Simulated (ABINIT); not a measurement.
**Quasiparticle gap of MgO (P6_3/mmc) in ABINIT**

How does a plane-wave GW calculation on MgO (P6_3/mmc) run from the first input to the gap?

Calculated with ABINIT 10.8.3; LDA and many-body steps on it, plane waves.

## Step 1: Starting point

The structure is hexagonal, space group P6_3/mmc (No. 194). Conventional cell: a = 3.486 Å, b = 3.486 Å, c = 4.178 Å, α = 90.00°, β = 90.00°, γ = 120.00°. Mg has 5 O at 2.01 to 2.09 Å nearest. O has 5 Mg at 2.01 to 2.09 Å nearest. Farther neighbours and most contacts between anions are not listed.

The cell and positions are those that the Materials Project relaxed with its own functionals (PBE, PBE+U or r2SCAN), kept fixed. This is not the form that MgO usually takes at ambient conditions.

## Step 2: Ground state

This step: ABINIT 10.8.3; DFT, LDA, plane waves, norm-conserving pseudopotentials.

The ground-state density comes first.

Input file run.abi:

```
acell 3*1.0 Angstrom
rprim 
  3.486377862706 0.000000000024 0.000000000000
  -1.743188931373 3.019291796283 0.000000000000
  0.000000000000 0.000000000000 4.178041220000
ntypat 2
znucl 12 8
natom 4
typat 1 1 2 2
xred 
  0.666666666667 0.333333333333 0.750000000000
  0.333333333333 0.666666666667 0.250000000000
  0.666666666667 0.333333333333 0.250000000000
  0.333333333333 0.666666666667 0.750000000000
pp_dirpath "pseudos"
pseudos "Mg.upf, O.upf"
ecut 38
ngkpt 6 6 6
nshiftk 1
shiftk 0 0 0
kptopt 1
chksymbreak 0
nband 22
occopt 1
tolvrs 1e-10
nstep 60
prtwf 0
indata_prefix "in"
outdata_prefix "out"
tmpdata_prefix "tmp"
```

Run with:

```console
$ OMP_NUM_THREADS=1 mpirun -n 4 abinit run.abi > log
```

Numbers of over 12 decimals in the logs are rounded to 6 here.

What it wrote:

```text
.Version 10.8.3 of ABINIT. v10.8.2 released Aug 2026.

 Symmetries : space group P6_3/m m c (#194); Bravais hP (primitive hexag.)
================================================================================
 Values of the parameters that define the memory need of the present run
     intxc =       0    ionmov =       0      iscf =       7    lmnmax =       5
     lnmax =       5     mgfft =      45  mpssoang =       3    mqgrid =    3001
     natom =       4  nloc_mem =       1    nspden =       1   nspinor =       1
    nsppol =       1      nsym =      24    n1xccc =    2501    ntypat =       2
    occopt =       1   xclevel =       1
-    mband =          22        mffmem =           1         mkmem =           7
       mpw =        3336          nfft =       72000          nkpt =          28
================================================================================
  Rough estimation (10% accuracy) of disk space for files :
================================================================================

--------------------------------------------------------------------------------
------------- Echo of variables that govern the present computation ------------
--------------------------------------------------------------------------------
 -outvars: echo values of preprocessed input variables --------
            acell      1.8897261259E+00  1.8897261259E+00  1.8897261259E+00 Bohr

      chksymbreak           0
             ecut      3.80000000E+01 Hartree
-          fftalg         312

              ixc       -1012
              kpt      0.00000000E+00  0.00000000E+00  0.00000000E+00
                       1.66666667E-01  0.00000000E+00  0.00000000E+00
                       3.33333333E-01  0.00000000E+00  0.00000000E+00
                       5.00000000E-01  0.00000000E+00  0.00000000E+00
                       1.66666667E-01  1.66666667E-01  0.00000000E+00
                       3.33333333E-01  1.66666667E-01  0.00000000E+00
                       3.33333333E-01  3.33333333E-01  0.00000000E+00
                       0.00000000E+00  0.00000000E+00  1.66666667E-01
                       1.66666667E-01  0.00000000E+00  1.66666667E-01
   [... 17 further rows ...]
                       3.33333333E-01  1.66666667E-01  5.00000000E-01
                       3.33333333E-01  3.33333333E-01  5.00000000E-01
         kptrlatt        6    0    0      0    6    0      0    0    6
          kptrlen      3.95297960E+01
P           mkmem           7
            natom           4
            nband          22
            ngfft          40      40      45
             nkpt          28
            nstep          60
             nsym          24
           ntypat           2
              occ      2.000000  2.000000  2.000000  2.000000  2.000000  2.000000
                       2.000000  2.000000  2.000000  2.000000  2.000000  2.000000
                       2.000000  2.000000  2.000000  2.000000  0.000000  0.000000
                       0.000000  0.000000  0.000000  0.000000
            prtwf           0
            rprim      3.4863778627E+00  2.4000000000E-11  0.0000000000E+00
[...]
spgroup         194

           tolvrs      1.00000000E-10

             xred      6.6666666667E-01  3.3333333333E-01  7.5000000000E-01
[...]
znucl       12.00000    8.00000

================================================================================

 chkinp: Checking input parameters for consistency.

================================================================================
== DATASET  1 ==================================================================
-   mpi_nproc: 4, omp_nthreads: 1 (-1 if OMP is not activated)

--- !DatasetInfo
iteration_state: {dtset: 1, }
dimensions: {natom: 4, nkpt: 28, mband: 22, nsppol: 1, nspinor: 1, nspden: 1, mpw: 3336, }
cutoff_energies: {ecut:  38.0, pawecutdg:  -1.0, }
electrons: {nelect:   3.20000000E+01, charge:   0.00000000E+00, occopt:   1.00000000E+00, tsmear:   1.00000000E-02, }

 Real(R)+Recip(G) space primitive vectors, cartesian coordinates (Bohr,Bohr^-1):
 R(1)=  6.5882993  0.0000000  0.0000000  G(1)=  0.1517842  0.0876327  0.0000000
 R(2)= -3.2941497  5.7056346  0.0000000  G(2)=  0.0000000  0.1752653  0.0000000
 R(3)=  0.0000000  0.0000000  7.8953536  G(3)=  0.0000000  0.0000000  0.1266568
 Unit cell volume ucvol=  2.9678973E+02 bohr^3
 Angles (23,13,12)=  9.00000000E+01  9.00000000E+01  1.20000000E+02 degrees

 getcut: wavevector=  0.0000  0.0000  0.0000  ngfft=  40  40  45
         ecut(hartree)=     38.000   => boxcut(ratio)=   2.00828

--- Pseudopotential description ------------------------------------------------
- Mg Generated using ONCVPSP code by D. R. Hamann
- 12.00000  10.00000  180309                  znucl, zion, pspdat
12 -1012 1 -1 1510                            pspcod,pspxc,lmax,lloc,mmax
     nproj     2     2     0
  pspatm : epsatm=    9.23542517
         --- l  ekb(1:nproj) -->
[...]
pspatm: atomic psp has been read  and splines computed

- O Generated using ONCVPSP code by D. R. Hamann
-  8.00000   6.00000  201201                  znucl, zion, pspdat
12 -1012 2 -1 926                             pspcod,pspxc,lmax,lloc,mmax
     nproj     2     2     1
  pspatm : epsatm=    6.27558587
[...]
solver: {iscf: 7, nstep: 60, nline: 4, wfoptalg: 0, }
tolerances: {tolvrs: 1.00E-10, }

     iter   Etot(hartree)      deltaE(h)  residm     vres2
 ETOT  1  -151.49857675018    -1.515E+02 1.060E-01 9.478E+02
 ETOT  2  -151.50180768647    -3.231E-03 5.146E-02 9.898E+02
 ETOT  3  -151.81747876743    -3.157E-01 7.998E-03 1.834E+01
 ETOT  4  -151.82233283943    -4.854E-03 1.937E-03 6.119E-01
 ETOT  5  -151.82248406095    -1.512E-04 2.316E-03 4.100E-02
 ETOT  6  -151.82249328534    -9.224E-06 6.542E-04 8.436E-04
 ETOT  7  -151.82249351366    -2.283E-07 3.566E-04 1.675E-05
 ETOT  8  -151.82249351790    -4.244E-09 2.126E-04 2.890E-08
 ETOT  9  -151.82249351793    -2.015E-11 7.849E-05 1.991E-10
 ETOT 10  -151.82249351792     3.752E-12 1.423E-04 1.047E-12

 At SCF step   10       vres2   =  1.05E-12 < tolvrs=  1.00E-10 =>converged.

 Cartesian components of stress tensor (hartree/bohr^3)
  sigma(1 1)=  1.70735639E-04  sigma(3 2)=  0.00000000E+00
  sigma(2 2)=  1.70735639E-04  sigma(3 1)=  0.00000000E+00
  sigma(3 3)=  1.76788904E-04  sigma(2 1)= -2.97485859E-15

--- !ResultsGS
iteration_state: {dtset: 1, }
comment   : Summary of ground state results
lattice_vectors:
- [  6.5882993,   0.0000000,   0.0000000, ]
- [ -3.2941497,   5.7056346,   0.0000000, ]
- [  0.0000000,   0.0000000,   7.8953536, ]
lattice_lengths: [   6.58830,    6.58830,    7.89535, ]
lattice_angles: [ 90.000,  90.000, 120.000, ] # degrees, (23, 13, 12)
lattice_volume:   2.9678973E+02
convergence: {deltae:  3.752E-12, res2:  1.047E-12, residm:  1.423E-04, diffor: null, }
etotal    :  -1.51822494E+02
entropy   :   0.00000000E+00
fermie    :   1.07305311E-01
cartesian_stress_tensor: # hartree/bohr^3
- [  1.70735639E-04,  -2.97485859E-15,   0.00000000E+00, ]
- [ -2.97485859E-15,   1.70735639E-04,   0.00000000E+00, ]
- [  0.00000000E+00,   0.00000000E+00,   1.76788904E-04, ]
pressure_GPa:  -5.0826E+00
xred      :
- [  6.6667E-01,   3.3333E-01,   7.5000E-01, Mg]
- [  3.3333E-01,   6.6667E-01,   2.5000E-01, Mg]
- [  6.6667E-01,   3.3333E-01,   2.5000E-01,  O]
- [  3.3333E-01,   6.6667E-01,   7.5000E-01,  O]
cartesian_forces: # hartree/bohr
- [ -9.57893217E-31,   6.08343897E-30,  -0.00000000E+00, ]
- [  6.70525252E-30,   4.60866589E-30,  -0.00000000E+00, ]
- [ -6.06665704E-30,   6.08343897E-30,  -0.00000000E+00, ]
- [  3.19297739E-31,  -1.67755438E-29,  -0.00000000E+00, ]
force_length_stats: {min:   6.15839177E-30, max:   1.67785822E-29, mean:   9.91618720E-30, }

 Integrated electronic density in atomic spheres:
 ------------------------------------------------
 Atom  Sphere_radius  Integrated_density
[...]
4        2.00000          6.27526816
================================================================================

 ----iterations are completed or convergence reached----

 Mean square residual over all n,k,spin=   40.189E-08; max=  14.226E-05
 reduced coordinates (array xred) for    4 atoms
       0.666666666667      0.333333333333      0.750000000000
       0.333333333333      0.666666666667      0.250000000000
       0.666666666667      0.333333333333      0.250000000000
       0.333333333333      0.666666666667      0.750000000000
 rms dE/dt=  4.0281E-29; max dE/dt=  1.0939E-28; dE/dt below (all hartree)
    1       0.000000000000     -0.000000000000      0.000000000000
    2      -0.000000000000      0.000000000000      0.000000000000
    3       0.000000000000     -0.000000000000      0.000000000000
    4       0.000000000000      0.000000000000      0.000000000000

 cartesian coordinates (angstrom) at end:
    1      1.743189     1.006431     3.133531
    2     -1.333e-11     2.012861     1.044510
    3      1.743189     1.006431     1.044510
    4     -1.333e-11     2.012861     3.133531

 cartesian forces (hartree/bohr) at end:
    1     -0.000000     0.000000    -0.000000
    2      0.000000     0.000000    -0.000000
    3     -0.000000     0.000000    -0.000000
    4      0.000000    -0.000000    -0.000000
 frms,max,avg= 6.1877526E-30 1.6775544E-29   0.000E+00  0.000E+00  0.000E+00 h/b

 cartesian forces (eV/Angstrom) at end:
    1     -0.000000     0.000000    -0.000000
    2      0.000000     0.000000    -0.000000
    3     -0.000000     0.000000    -0.000000
    4      0.000000    -0.000000    -0.000000
 frms,max,avg= 3.1818703E-28 8.6263315E-28   0.000E+00  0.000E+00  0.000E+00 e/A
 length scales=  1.889726125908  1.889726125908  1.889726125908 bohr
              =  1.000000000000  1.000000000000  1.000000000000 angstroms
 prteigrs : about to open file out_EIG
 Fermi (or HOMO) energy (hartree) =   0.10731   Average Vxc (hartree)=  -0.40101
 Eigenvalues (hartree) for nkpt=  28  k points:
 kpt#   1, nband= 22, wtk=  0.00463, kpt=  0.0000  0.0000  0.0000 (reduced coord)
  -2.51969   -2.51919   -1.32457   -1.32385   -1.32385   -1.32282   -1.32282   -1.32170
  -0.50254   -0.44847   -0.02726    0.04350    0.04350    0.07801    0.07801    0.10731
   0.23102    0.44784    0.55092    0.55979    0.55979    0.67389
 prteigrs : prtvol=0 or 1, do not print more k-points.

--- !EnergyTerms
iteration_state     : {dtset: 1, }
comment             : Components of total free energy in Hartree
kinetic             :  9.02558112140112E+01
hartree             :  4.82316956968538E+01
xc                  : -2.38486793522920E+01
Ewald energy        : -8.55100303193723E+01
psp_core            :  3.34480817719619E+00
local_psp           : -1.42448212667399E+02
non_local_psp       : -4.18478862669187E+01
total_energy        : -1.51822493517921E+02
total_energy_eV     : -4.13130051194410E+03
band_energy         : -2.74012727464358E+01

 Cartesian components of stress tensor (hartree/bohr^3)
  sigma(1 1)=  1.70735639E-04  sigma(3 2)=  0.00000000E+00
  sigma(2 2)=  1.70735639E-04  sigma(3 1)=  0.00000000E+00
  sigma(3 3)=  1.76788904E-04  sigma(2 1)= -2.97485859E-15

-Cartesian components of stress tensor (GPa)         [Pressure= -5.0826E+00 GPa]
- sigma(1 1)=  5.02321592E+00  sigma(3 2)=  0.00000000E+00
- sigma(2 2)=  5.02321592E+00  sigma(3 1)=  0.00000000E+00
- sigma(3 3)=  5.20130913E+00  sigma(2 1)= -8.75233614E-11

== END DATASET(S) ==============================================================
================================================================================

 -outvars: echo values of variables after computation  --------
           etotal     -1.5182249352E+02
            nband          22
             nkpt          28
          spgroup         194
 [... the other variables as echoed above ...]

 Calculation completed.
```

The job ended after 20 s (4 MPI ranks of Arm Neoverse V1, shared host; peak memory 0.32 GiB; 78 s of CPU time).

Numbers from this step:

- total energy: -4131.3005 eV
- gap: 3.366 eV
- k of the valence top: 0, 0, 0
- k of the conduction bottom: 0, 0, 0
- least direct gap: 3.366 eV
- pressure: -5.083 GPa

The gap is direct, at Γ.

The cutoff was set for levels, not for stress, so the pressure can be off by some GPa.

(Part 1 of 3 ends here.)

[Paths, hosts, dates, memory and timing lines, banners, echoed tables and standing remarks are left out of the program output.]

[Logs are printed without paths, hosts, clocks, repeated set-up lines and the standing remarks that a program may print on its own settings, such as how far it seeks lower states.]

[Runs of the session that timed out or met a known fault of the program may be left out.]

[Hosts, paths, dates, database ids (printed as entryN), source tags and the programs' standing remarks are cut or masked in the printed files.]

[G0W0 gaps are taken among the corrected bands and points alone; a level outside them can change the order at an edge.]

[Where the unnamed code stands beside ABINIT at settings called matched, ABINIT's density can come from a denser mesh and the files from another edition; pairs whose starting gaps differed by over 0.03 eV were left out, so agreement reads better than it is.]
